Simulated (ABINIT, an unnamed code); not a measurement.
# TaC (Fm-3m): phonons and their coupling to the electrons, part 4 of 6

Wanted: the coupling constant λ of TaC (Fm-3m) at ambient pressure.

ABINIT 10.8.3; DFT PBE, scalar-relativistic, plane waves, PseudoDojo norm-conserving pseudopotentials.

So far. Step 7 (Interpolated phonon bands): All branches are real along the path. Step 8 (Sums over the zone): At 300 K the heat capacity has reached 75 % of the Dulong-Petit value. The relaxed cell has a = 4.475 Å (conventional setting).

The database entry behind the starting cell differs from later determinations by our own check (0.1 to 0.3 % short, probably kX units), so it need not match the best structure at ambient conditions.

## (10) Electron-phonon sums

The double-delta sum over the Fermi surface is done by tetrahedra, which need no width.

File eph.abi:

```
# electron-phonon driver
optdriver 7
eph_task 1
getwfk_filepath "nscfo_WFK"
getddb_filepath "all_DDB"
getdvdb_filepath "all_DVDB"
ddb_ngqpt 4 4 4
eph_intmeth 2
eph_fsewin 0.15
symdynmat 0
dipdip 0
dipquad 0
quadquad 0
ph_ngqpt 12 12 12
ph_nqshift 1
ph_qshift 0.0 0.0 0.0
ph_intmeth 1
ph_smear 3.0 meV
ph_ndivsm 8
ph_nqpath 3
ph_qpath 
    0.0 0.0 0.0
    0.5 0.0 0.5
    0.625 0.25 0.625
prtphdos 0

# basis, mesh and filling
ecut 37.0
ngkpt 24 24 24
nshiftk 1
shiftk 0.0 0.0 0.0
istwfk *1
occopt 7
tsmear 0.01
nband 15
nstep 100
diemac 1000000.0
prtebands 0
prtgsr 0

# cell and atoms
acell 3*1.0 Angstrom
rprim 
    0.0 2.237488551 2.237488551
    2.237488551 0.0 2.237488551
    2.237488551 2.237488551 0.0
ntypat 2
znucl 73 6
natom 2
typat 1 2
xred 
    0.0 0.0 0.0
    0.5 0.5 0.5
pp_dirpath "./pseudo"
pseudos "Ta.upf, C.upf"
```

Launch:

```sh
$ mrgdv merge all_DVDB dfpt_gammao_POT1 dfpt_gammao_POT4 dfpt_qo_DS1_POT1 dfpt_qo_DS1_POT2 dfpt_qo_DS1_POT4 dfpt_qo_DS1_POT5 dfpt_qo_DS2_POT1 dfpt_qo_DS2_POT2 dfpt_qo_DS2_POT4 dfpt_qo_DS2_POT5 dfpt_qo_DS3_POT1 dfpt_qo_DS3_POT4 dfpt_qo_DS4_POT1 dfpt_qo_DS4_POT2 dfpt_qo_DS4_POT3 dfpt_qo_DS4_POT4 dfpt_qo_DS4_POT5 dfpt_qo_DS4_POT6 dfpt_qo_DS5_POT1 dfpt_qo_DS5_POT3 dfpt_qo_DS5_POT4 dfpt_qo_DS5_POT6 dfpt_qo_DS6_POT1 dfpt_qo_DS6_POT4 dfpt_qo_DS7_POT1 dfpt_qo_DS7_POT2 dfpt_qo_DS7_POT4 dfpt_qo_DS7_POT5
$ OMP_NUM_THREADS=1 mpirun -n 16 abinit eph.abi > eph.log
```

eph.abo, the main output file:

```text
[banners, grids, parts of the stress and lines that vanish by symmetry left out]
- input  file    -> eph.abi
- output file    -> eph.abo
- root for input  files -> ephi
- root for output files -> epho

 Symmetries : space group Fm -3 m (#225); Bravais cF (face-center cubic)
================================================================================
 Values of the parameters that define the memory need of the present run
     intxc =       0    ionmov =       0      iscf =       7    lmnmax =       8
     lnmax =       8     mgfft =      36  mpssoang =       4    mqgrid =    3001
     natom =       2  nloc_mem =       1    nspden =       1   nspinor =       1
    nsppol =       1      nsym =      48    n1xccc =    2501    ntypat =       2
    occopt =       7   xclevel =       2
-    mband =          15        mffmem =           1         mkmem =          26
       mpw =        1660          nfft =       46656          nkpt =         413
================================================================================
================================================================================

--------------------------------------------------------------------------------
------------- Echo of variables that govern the present computation ------------
--------------------------------------------------------------------------------
-
- outvars: echo of selected default values
-   iomode0 =  0 , fftalg0 =312 , wfoptalg0 =  0
-
- outvars: echo of global parameters not present in the input file
-  max_nthreads =    1
-
 -outvars: echo values of preprocessed input variables --------
            acell      1.8897261259E+00  1.8897261259E+00  1.8897261259E+00 Bohr
              amu      1.80947900E+02  1.20110000E+01
        ddb_ngqpt        4    4    4
           dipdip           0
          dipquad           0
             ecut      3.70000000E+01 Hartree
       eph_fsewin      1.50000000E-01 Hartree
-          fftalg         312
           istwfk        1    0    0    0    0    0    0    0    0    0
                         0    0    1    0    0    0    0    0    0    0
                         0    0    0    0    0    0    0    0    0    0
                         0    0    0    0    0    0    0    0    0    0
                         0    0    0    0    0    0    0    0    0    0
                       outvar_i_n : Printing only first  50 k-points.
              ixc     -101130
              kpt      0.00000000E+00  0.00000000E+00  0.00000000E+00
                       4.16666667E-02  0.00000000E+00  0.00000000E+00
                       8.33333333E-02  0.00000000E+00  0.00000000E+00
                       1.25000000E-01  0.00000000E+00  0.00000000E+00
                       [...]
                       outvar_i_n : Printing only first  50 k-points.
         kptrlatt       24    0    0      0   24    0      0    0   24
          kptrlen      1.43511244E+02
P           mkmem          26
            natom           2
            nband          15
            ngfft          36      36      36
             nkpt         413
            nstep         100
             nsym          48
           ntypat           2
              occ      2.000000  2.000000  2.000000  2.000000  2.000000  2.000000
                       2.000000  2.000000  1.000000  0.000000  0.000000  0.000000
                       0.000000  0.000000  0.000000
                       2.000000  2.000000  2.000000  2.000000  2.000000  2.000000
                       [...]
                       prtocc : prtvol=0, do not print more k-points.
           occopt           7
        optdriver           7
       ph_intmeth        1
        ph_ndivsm           8
         ph_ngqpt       12   12   12
        ph_nqpath           3
         ph_smear      1.10247967E-04 Hartree
        prtebands           0
           prtgsr           0
         prtphdos           0
         quadquad           0
            rprim      0.0000000000E+00  2.2374885510E+00  2.2374885510E+00
                       2.2374885510E+00  0.0000000000E+00  2.2374885510E+00
                       2.2374885510E+00  2.2374885510E+00  0.0000000000E+00
          spgroup         225
        symdynmat        0
           symrel      1  0  0   0  1  0   0  0  1      -1  0  0   0 -1  0   0  0 -1
                       0 -1  1   0 -1  0   1 -1  0       0  1 -1   0  1  0  -1  1  0
                      -1  0  0  -1  0  1  -1  1  0       1  0  0   1  0 -1   1 -1  0
                       0  1 -1   1  0 -1   0  0 -1       0 -1  1  -1  0  1   0  0  1
                       [...]
            typat      1  2
              wtk        0.00007    0.00058    0.00058    0.00058    0.00058    0.00058
                         0.00058    0.00058    0.00058    0.00058    0.00058    0.00058
                         0.00029    0.00043    0.00174    0.00174    0.00174    0.00174
                         0.00174    0.00174    0.00174    0.00174    0.00174    0.00174
                       [...]
                       outvars : Printing only first  50 k-points.
           xangst      0.0000000000E+00  0.0000000000E+00  0.0000000000E+00
                       2.2374885510E+00  2.2374885510E+00  2.2374885510E+00
            xcart      0.0000000000E+00  0.0000000000E+00  0.0000000000E+00
                       4.2282405712E+00  4.2282405712E+00  4.2282405712E+00
             xred      0.0000000000E+00  0.0000000000E+00  0.0000000000E+00
                       5.0000000000E-01  5.0000000000E-01  5.0000000000E-01
            znucl       73.00000    6.00000

================================================================================

 chkinp: Checking input parameters for consistency.

================================================================================
== DATASET  1 ==================================================================
-   mpi_nproc: 16, omp_nthreads: 1 (-1 if OMP is not activated)

--- !DatasetInfo
iteration_state: {dtset: 1, }
dimensions: {natom: 2, nkpt: 413, mband: 15, nsppol: 1, nspinor: 1, nspden: 1, mpw: 1660, }
cutoff_energies: {ecut:  37.0, pawecutdg:  -1.0, }
electrons: {nelect:   1.70000000E+01, charge:   0.00000000E+00, occopt:   7.00000000E+00, tsmear:   1.00000000E-02, }
meta: {optdriver: 7, eph_task: 1, }
...

 mkfilename: getwfk from: nscfo_WFK

 mkfilename: getddb from: all_DDB

 mkfilename: getdvdb from: all_DVDB

- Reading GS states from WFK file: nscfo_WFK
- Reading DDB from file: all_DDB
- Reading DVDB from file: all_DVDB

  ==== Info on the Cryst% object ====
 Real(R)+Recip(G) space primitive vectors, cartesian coordinates (Bohr,Bohr^-1):
 R(1)=  0.0000000  4.2282406  4.2282406  G(1)= -0.1182525  0.1182525  0.1182525
 R(2)=  4.2282406  0.0000000  4.2282406  G(2)=  0.1182525 -0.1182525  0.1182525
 R(3)=  4.2282406  4.2282406  0.0000000  G(3)=  0.1182525  0.1182525 -0.1182525
 Unit cell volume ucvol=  1.5118512E+02 bohr^3
 Angles (23,13,12)=  6.00000000E+01  6.00000000E+01  6.00000000E+01 degrees
 Time-reversal symmetry is present
 Reduced atomic positions [iatom, xred, symbol]:
    1)    0.0000000  0.0000000  0.0000000  Ta
    2)    0.5000000  0.5000000  0.5000000   C

 DDB file with 8 blocks has been read.
- Cannot find dielectric tensor and Born effective charges in DDB file: all_DDB
 Values initialized with zeros.
- Cannot find quadrupole tensor in DDB file: all_DDB
 Values initialized with zeros.
       Homogeneous q point set in the B.Z.
 Grid q points  :       64
  1)   0.00000000E+00  0.00000000E+00  0.00000000E+00
  2)   2.50000000E-01  0.00000000E+00  0.00000000E+00
  3)   5.00000000E-01  0.00000000E+00  0.00000000E+00
  4)  -2.50000000E-01  0.00000000E+00  0.00000000E+00
  5)   0.00000000E+00  2.50000000E-01  0.00000000E+00
  6)   2.50000000E-01  2.50000000E-01  0.00000000E+00
  7)   5.00000000E-01  2.50000000E-01  0.00000000E+00
  8)  -2.50000000E-01  2.50000000E-01  0.00000000E+00
  9)   0.00000000E+00  5.00000000E-01  0.00000000E+00
 10)   2.50000000E-01  5.00000000E-01  0.00000000E+00
 11)   5.00000000E-01  5.00000000E-01  0.00000000E+00
 12)  -2.50000000E-01  5.00000000E-01  0.00000000E+00
 13)   0.00000000E+00 -2.50000000E-01  0.00000000E+00
 14)   2.50000000E-01 -2.50000000E-01  0.00000000E+00
[...]
58)   2.50000000E-01  5.00000000E-01 -2.50000000E-01
 59)   5.00000000E-01  5.00000000E-01 -2.50000000E-01
 60)  -2.50000000E-01  5.00000000E-01 -2.50000000E-01
 61)   0.00000000E+00 -2.50000000E-01 -2.50000000E-01
 62)   2.50000000E-01 -2.50000000E-01 -2.50000000E-01
 63)   5.00000000E-01 -2.50000000E-01 -2.50000000E-01
 64)  -2.50000000E-01 -2.50000000E-01 -2.50000000E-01

 The interatomic forces have been obtained

--- Pseudopotential description ------------------------------------------------
- pspini: atom type   1  psp file is ./pseudo/Ta.upf

- pspini: atom type   2  psp file is ./pseudo/C.upf

   4.41993434E+02                                ecore*ucvol(ha*bohr**3)
--------------------------------------------------------------------------------

 Linear tetrahedron method.
 Mesh step:  10.0 (meV) with npts: 9161
 From emin: -59.3 to emax:  32.3 (eV)
 Number of k-points in the IBZ: 413
 Fermi level:   1.49384240E+01 (eV)
 Total electron DOS at Fermi level in states/eV:   6.33264749E-01
 Total number of electrons at eF:   17.0

- Writing electron DOS to file: epho_EDOS

 ==== Fermi surface info ====
 FS integration done with tetrahedron method
 Total number of k-points in the full mesh: 13824
 For spin: 1
    Number of BZ k-points close to the Fermi surface: 13824 [100.0 %]
    Maximum number of bands crossing the Fermi level: 8
    min band: 6
    Max band: 13

 q-point =    0.000000E+00    0.000000E+00    0.000000E+00
 Mode number    Frequency (Ha)  Linewidth (Ha)  Lambda(q,n)
    1        0.000000E+00    0.000000E+00    0.000000E+00
    2        0.000000E+00    0.000000E+00    0.000000E+00
    3        0.000000E+00    0.000000E+00    0.000000E+00
    4        2.464894E-03    4.618721E-08    1.404233E-04
    5        2.464894E-03    4.618458E-08    1.404153E-04
    6        2.464894E-03    4.618168E-08    1.404065E-04

 q-point =    2.500000E-01    0.000000E+00    0.000000E+00
 Mode number    Frequency (Ha)  Linewidth (Ha)  Lambda(q,n)
    1        4.658444E-04    9.085708E-07    7.733769E-02
    2        4.658444E-04    9.241582E-07    7.866449E-02
    3        7.281289E-04    1.985774E-06    6.918748E-02
    4        2.639478E-03    2.502732E-05    6.635783E-02
    5        2.639478E-03    2.502678E-05    6.635640E-02
    6        2.831006E-03    1.463834E-05    3.373840E-02

 q-point =    5.000000E-01    0.000000E+00    0.000000E+00
 Mode number    Frequency (Ha)  Linewidth (Ha)  Lambda(q,n)
    1        3.787683E-04    6.739688E-06    8.677742E-01
    2        3.787683E-04    6.737467E-06    8.674882E-01
[...]
q-point =    2.500000E-01    2.500000E-01    0.000000E+00
 Mode number    Frequency (Ha)  Linewidth (Ha)  Lambda(q,n)
[...]
q-point =    5.000000E-01    2.500000E-01    0.000000E+00
 Mode number    Frequency (Ha)  Linewidth (Ha)  Lambda(q,n)
[...]
q-point =   -2.500000E-01    2.500000E-01    0.000000E+00
 Mode number    Frequency (Ha)  Linewidth (Ha)  Lambda(q,n)
[...]
q-point =    5.000000E-01    5.000000E-01    0.000000E+00
 Mode number    Frequency (Ha)  Linewidth (Ha)  Lambda(q,n)
[...]
6        2.774328E-03    5.389801E-05    1.293514E-01

 q-point =   -2.500000E-01    5.000000E-01    2.500000E-01
 Mode number    Frequency (Ha)  Linewidth (Ha)  Lambda(q,n)
    1        5.598103E-04    7.865782E-06    4.636330E-01
    2        7.291399E-04    1.182521E-06    4.108672E-02
    3        7.291399E-04    1.179762E-06    4.099083E-02
    4        2.641495E-03    3.473647E-05    9.196024E-02
    5        2.641495E-03    3.474926E-05    9.199411E-02
    6        2.773335E-03    3.501671E-05    8.409784E-02

 lambda=   0.8599

== END DATASET(S) ==============================================================
================================================================================

 -outvars: echo values of variables after computation
            acell      1.8897261259E+00  1.8897261259E+00  1.8897261259E+00 Bohr
           etotal      0.0000000000E+00
            fcart      0.0000000000E+00  0.0000000000E+00  0.0000000000E+00
           strten      0.0000000000E+00  0.0000000000E+00  0.0000000000E+00
================================================================================
```

This step gave:

```
electron-phonon coupling constant                   : 0.8599
density of states at the Fermi level                : 0.6333 states/eV/cell
logarithmic mean frequency weighted by the coupling : 243.1 K
```

Couplings of single modes at the solved wavevectors; frequencies and widths converted from Hartree. Mode couplings, the first 40 of 45 rows:

```csv
q (fractions),mode,frequency (cm⁻¹),lambda,linewidth (GHz)
0 0 0,4,541,1.00e-4,0.3
0 0 0,5,541,1.00e-4,0.3
0 0 0,6,541,1.00e-4,0.3
0.25 0 0,1,102.2,0.0773,5.98
0.25 0 0,2,102.2,0.0787,6.08
0.25 0 0,3,159.8,0.0692,13.07
0.25 0 0,4,579.3,0.0664,164.7
0.25 0 0,5,579.3,0.0664,164.7
0.25 0 0,6,621.3,0.0337,96.32
0.5 0 0,1,83.1,0.8678,44.35
0.5 0 0,2,83.1,0.8675,44.33
0.5 0 0,3,124,1.404,159.7
0.5 0 0,4,611.8,0.0365,101.1
0.5 0 0,5,611.8,0.0361,99.99
0.5 0 0,6,663.9,0.0854,278.2
0.25 0.25 0,1,114.2,0.0574,5.54
0.25 0.25 0,2,114.2,0.0582,5.62
0.25 0.25 0,3,142.1,0.5015,74.92
0.25 0.25 0,4,548.8,0.0567,126.3
0.25 0.25 0,5,548.8,0.0558,124.2
0.25 0.25 0,6,638.2,0.0933,280.9
0.5 0.25 0,1,129.2,0.085,10.49
0.5 0.25 0,2,134.8,0.0331,4.45
0.5 0.25 0,3,162.1,0.08,15.55
0.5 0.25 0,4,595.7,0.0583,153
0.5 0.25 0,5,599.6,0.0401,106.7
0.5 0.25 0,6,619.4,0.0532,151
-0.25 0.25 0,1,94.9,0.3814,25.43
-0.25 0.25 0,2,135.7,0.9403,128
-0.25 0.25 0,3,143.3,0.0378,5.73
-0.25 0.25 0,4,554.7,0.0584,132.8
-0.25 0.25 0,5,608.2,0.065,177.8
-0.25 0.25 0,6,644.2,0.1095,336
0.5 0.5 0,1,147,0.0638,10.2
0.5 0.5 0,2,147,0.0632,10.09
0.5 0.5 0,3,169.8,0.1284,27.37
0.5 0.5 0,4,573.4,0.0391,94.99
0.5 0.5 0,5,573.4,0.0391,95.06
0.5 0.5 0,6,608.9,0.1294,354.6
-0.25 0.5 0.25,1,122.9,0.4636,51.75
```

The run also writes an interpolated α²F; it is smeared by 3 meV, which distorts soft spectra, and is not used here.

λ sums to 0.86 on the q mesh, where the acoustic modes at Γ count as zero; the strongest single coupling, 1.4, is that of mode 3 at q = (0.5 0 0) (the Gaussian sums give totals of 0.77 and 0.77).

[end of part 4 of 6]

[Host names and launcher messages were left out of these logs when they were recorded.]

[Logs are printed without paths, hosts, clocks, repeated set-up lines and the standing remarks that a program may print on its own settings, such as how far it seeks lower states.]

[Hosts, paths, dates, database ids (printed as entryN), source tags and the programs' standing remarks are cut or masked in the printed files.]
